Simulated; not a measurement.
Rows from a G0W0 calculation on SiS2 (layers cut from the bulk crystal) (G0W0 on PBEsol, plane waves, PAW; PAW set soft_1; 2×2×1 mesh, 1037 empty bands, screening to 50 eV, PAW set soft_1 files), in eV. Spin-orbit coupling is left out.

| row | Σx | Σc | Vxc | Z |
| --- | --- | --- | --- | --- |
| A | -18.04 | 2.23 | -14.96 | 0.77 |
| B | -18.22 | 2.07 | -15.37 | 0.77 |
| C | -17.99 | 2.25 | -14.88 | 0.77 |
| D | -7.42 | -3.38 | -12.03 | 0.80 |
| E | -7.86 | -3.28 | -12.40 | 0.79 |
| F | -6.96 | -3.29 | -11.40 | 0.80 |

**Question.** Which rows are filled states and which are empty ones, and how can one tell?

Filled: A, B and C. Empty: D, E and F. The sign of Σc tells: for a filled state bare exchange, which holds its interaction with itself, lies below Vxc (Σx − Vxc is -2.8 eV or lower here) and screening gives part back as a positive Σc. For an empty state Σx lies above Vxc (+4.4 eV or more) and the Coulomb hole leaves Σc negative.

Cost of the run (G0W0, PBEsol, SiS2, 12 atoms, k-mesh 2×2×1, cutoff 420 eV, 1037 empty bands, screening cutoff 50 eV, contour deformation): 6.2 min of wall time on 4 threads of Intel Xeon 6975P-C (Granite Rapids), shared host.

[Runs of the session that timed out or met a known fault of the program may be left out.]

[Cells called generated may have been cut or substituted from an entry of the Crystallography Open Database or the Materials Project.]

[Hosts, paths, dates, database ids (printed as entryN), source tags and the programs' standing remarks are cut or masked in the printed files.]
